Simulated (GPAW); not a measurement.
# Stishovite (SiO₂): fall of the electronic dielectric constant along z under a 2 eV scissors shift

Density-functional calculations with the PBE functional make the gap of an oxide too small. A common repair is a scissors correction, which raises all empty bands by one energy Δ. Anyone who needs a refractive index from such a calculation then has to know how far the dielectric constant falls with the shift. Here this is estimated for stishovite, the dense rutile-type form of silica, with the field along the tetragonal axis z. Only two points of the unshifted spectrum are used. Ionic motion is left out.

| quantity | symbol | value | unit | origin |
| --- | --- | --- | --- | --- |
| origin of the cell | $\text{cell}$ | measured (diffraction) | – | structure |
| k-point mesh of the calculation | $\mathbf{k}$ | 7×7×11 | – | setting of the run |
| Lorentzian broadening of the spectrum | $\eta$ | 0.15 | eV | setting of the run |
| least direct gap on the mesh | $E_g^{dir}$ | 5.637 | eV | computed [1] |
| scissors shift | $\Delta$ | 2 | eV | chosen condition |
| static ε₁, unshifted, without local fields | $\varepsilon(0)$ | 3.5243 | – | computed [2] |
| photon energy below the edge | $E_b$ | 2.819 | eV | chosen condition |
| ε₁ there, unshifted | $\varepsilon(E_b)$ | 3.6413 | – | computed [2] |
| static ε₁, unshifted, with local fields (RPA) | $\varepsilon_{LF}(0)$ | 3.374 | – | computed [2] |

[1] Computed: GPAW 26.7.0, DFT, PBE, plane-wave PAW (GPAW data sets), scalar-relativistic, bands on a dense mesh at fixed density.

[2] Computed: GPAW 26.7.0, DFT, PBE, plane-wave PAW (GPAW data sets), scalar-relativistic, linear-response TDDFT, optical limit.

## From the sum over states to one factor

For independent electrons, in Gaussian units and with both spins counted,

$$\varepsilon(0)-1=\frac{16\pi e^2}{N_kV}\sum_{\mathbf k,v,c}\frac{|\langle c|z|v\rangle|^2}{E_c-E_v}\equiv\sum_i S_i ,$$

where $i$ stands for one transition of energy $E_i=E_c-E_v$ and $S_i$ is its share. In a field of photon energy $E$ below the edge, perturbation theory replaces $1/E_i$ by

$$\frac12\left[\frac1{E_i-E}+\frac1{E_i+E}\right]=\frac{E_i}{E_i^2-E^2},\qquad\text{so}\qquad \varepsilon(E)-1=\sum_i S_i\,\frac{E_i^2}{E_i^2-E^2}.$$

The small broadening η is neglected here.

The scissors operator adds Δ to every empty state and leaves the orbitals as they are. The matrix elements of $z$ therefore stay fixed and only the denominators change:

$$\varepsilon_\Delta(0)-1=\sum_i S_i\,\frac{E_i}{E_i+\Delta}.$$

The absorption spectrum ε₂ moves up rigidly with its height kept.

Codes often obtain $\langle c|z|v\rangle$ from the momentum matrix element divided by the transition energy. That energy must be the unshifted one. Dividing by the shifted energy would scale each share by the cube of $E_i/(E_i+\Delta)$ and overstate the fall, by a factor that approaches three when the shift is small.

The approximation is to replace all transitions by one oscillator of energy $E_0$:

$$\varepsilon(E)-1=(\varepsilon(0)-1)\frac{E_0^2}{E_0^2-E^2}.$$

Taken at $E_b$, this gives

$$q\equiv\frac{\varepsilon(0)-1}{\varepsilon(E_b)-1}=1-\frac{E_b^2}{E_0^2},\qquad E_0=\frac{E_b}{\sqrt{1-q}},\qquad f=\frac{E_0}{E_0+\Delta}.$$

## The numbers without local fields

The ratio of the susceptibilities is

$$q=\frac{3.5243-1}{3.6413-1}=0.95570,$$

and the oscillator energy follows as

$$E_0=\frac{2.819\ \text{eV}}{\sqrt{1-0.95570}}=13.4\ \text{eV}.$$

This rests on a difference of only 0.1170 between the two dielectric constants, but one unit in their last digit changes $E_0$ by less than a tenth of a per cent. The oscillator lies far above the gap, so most of the strength does too. The scaling factor and the shifted constant are

$$f=\frac{13.4}{13.4+2.000}=0.8701,$$

$$\varepsilon_\Delta(0)=1+(3.5243-1)\times0.8701=3.196 .$$

The fall is 0.328.

## On which side the error lies

No transition lies below the least direct gap, so placing all the strength there gives a floor:

$$\varepsilon_{\min}=1+\frac{(3.5243-1)\times5.637}{5.637+2.000}=1+\frac{14.23}{7.637}=2.863 .$$

The dispersion gives a much tighter one. Let $y_i=E_i^2/(E_i^2-E_b^2)$. The average of $y_i$, weighted with $S_i$, is exactly $1/q$. In terms of $y$, the factor of a transition is

$$\frac{E}{E+\Delta}=\frac{1}{1+(\Delta/E_b)\sqrt{1-1/y}} .$$

The root is concave in $y$, so the whole expression is convex, and its average cannot be smaller than its value at the average $y$. That value is $f$. Apart from rounding and broadening, the one-oscillator result is therefore itself a lower bound, and it overstates the fall.

The size of the excess follows from the limit of small Δ and small $E_b$. The true fall is then proportional to $\langle1/E\rangle$, while the oscillator uses $\sqrt{\langle1/E^2\rangle}$. The relative excess is half the relative variance of $1/E$. If $1/E$ scatters by about 30 %, a conjecture for an oxide whose absorption extends over more than ten eV, the excess is about 5 % of the fall, or 0.02 in ε.

## With local fields

The same factor applied to the constant with local fields gives

$$\varepsilon_{\Delta,LF}(0)=1+(3.374-1)\times0.8701=3.066,$$

a fall of 0.308. The refractive index for light polarised along z falls by

$$-\frac{\delta n}{n}=100\times\left(1-\sqrt{\frac{3.066}{3.374}}\right)\%=4.7\ \%.$$

Using the same factor is a further approximation. Write the static, symmetrised dielectric matrix as the unit matrix plus a part with head $a=\varepsilon(0)-1$, column $b$ and body $B$. The macroscopic constant is the inverse of the head of the inverse matrix, which by block inversion is

$$\varepsilon_{LF}(0)=1+a-b^\dagger(1+B)^{-1}b .$$

If the shift multiplies $a$, $b$ and $B$ alike by $f$, the last term becomes $f^2\,b^\dagger(1+fB)^{-1}b$. For each eigenvalue $\beta\ge0$ of $B$,

$$\frac{f^2}{1+\beta}\le\frac{f^2}{1+f\beta}\le\frac{f}{1+\beta}.$$

The local-field reduction, 0.150 before the shift, thus scales by something between $f^2$ and $f$. The estimate took $f$, which leaves a reduction of about 0.13. The other limit would raise the result by about 0.02. This error has the same sign as the first.

| step | symbol | value | unit |
| --- | --- | --- | --- |
| ratio of the susceptibilities | $q$ | 0.95570 | – |
| oscillator energy | $E_0$ | 13.4 | eV |
| scaling factor | $f$ | 0.8701 | – |
| shifted dielectric constant, no local fields | $\varepsilon_\Delta(0)$ | 3.196 | – |
| shifted constant with local fields, same factor | $\varepsilon_{\Delta,LF}(0)$ | 3.066 | – |
| relative fall of the refractive index | $-\delta n/n$ | 4.7 | % |
| lower bound: all strength at the edge | $\varepsilon_{\min}$ | 2.863 | – |

## Committed values

- **Without local fields:** $\varepsilon_\Delta(0)=3.196$, with an error bar of +0.04 and −0.01. The upper side allows about twice the estimated effect of the spread in transition energies. The lower side covers broadening and numerical differences only, because the model gives a bound there.
- **With local fields:** $\varepsilon_{\Delta,LF}(0)=3.066$, with an error bar of +0.05 and −0.01. The upper side also allows for the weaker scaling of the local-field reduction.

These values predict a PBE calculation with shifted bands, not a measurement on the crystal. The 2 eV is a chosen shift, and a real correction differs from band to band. The attraction between electron and hole, which raises the dielectric constant again, is absent. The single oscillator would serve less well in a material with much of its strength close to a small gap and the rest far above it.

## Against the calculation with shifted bands

| quantity | estimate | reference | unit | estimate less reference |
| --- | --- | --- | --- | --- |
| without local fields, against the sum over states with shifted bands | 3.196 | 3.208 (a) | – | −0.012 (−0.4 %) |
| with local fields, against the RPA calculation with shifted bands | 3.066 | 3.086 (a) | – | −0.020 (−0.6 %) |

(a) Full calculation, as in [2].

Both references lie inside their error bars, on the upper side. Measured against ε the misses look smaller than they are, because the question was about the fall. The full calculation gives falls of about 0.32 without and about 0.29 with local fields. The misses of 0.012 and 0.020 are about 4 % and 7 % of these, and by that much the estimated falls, 0.328 and 0.308, are too large.

The committed values could have been placed better. The derivation had shown that the one-oscillator result is a lower bound, and the values were still placed on that bound, with the correction left to the error bar. Moving the first value up by the 0.02 estimated on the page would have brought it closer.

Without local fields, the cause is the spread of transition energies. The dispersion weights the low transitions more strongly than the shift does, so it yields an oscillator energy too low for the shift. The convexity argument fixes the sign, and the size agrees with the roughly 5 % expected from the conjectured scatter.

With local fields, this error of 0.012 carries over. The other 0.008 comes from the local-field reduction, which is about 0.12 after the shift in the full calculation, where the estimate kept about 0.13. It shrinks faster than the susceptibility, as the block inversion allowed.

## What the agreement covers

The estimate and the reference share the same PBE description and the same 40 bands, of which 24 are empty. The comparison therefore tests the reduction to one oscillator and the treatment of local fields, but not the dielectric constant of real stishovite. Higher empty bands would add to ε without local fields, and they would widen the spread that caused the first miss. Starting structures of one or more of the runs came from the Crystallography Open Database.

A neighbouring quantity is the rise of ε between zero frequency and a photon energy below the edge, after the shift. In the same model the oscillator simply moves up by Δ with its matrix element unchanged. This rise depends more strongly on the low transitions than the static constant does, so it would test whether one oscillator energy can still describe the dispersion once the bands have moved.

Wall times in the study that this comes from, which may hold more runs than are used here (GPAW, PBE, SiO2, 6 atoms, cutoff 500 eV), on shared hosts:

| run | k-mesh | local-field cutoff | hardware | wall time |
| --- | --- | --- | --- | --- |
| SCF | 6×6×8 | – | 1 thread of Arm Neoverse N1 | 47 s |
| states at fixed density | 7×7×11 | – | 1 thread of Arm Neoverse N1 | 3 min |
| dielectric function | 7×7×11 | 50 eV | 1 thread of Arm Neoverse N1 | 28 s |
| dielectric function | 7×7×11 | 50 eV | 1 thread of Arm Neoverse V1 | 19 s |

Each time is that of one step. Some steps read the files of earlier runs, which need not all be listed here.
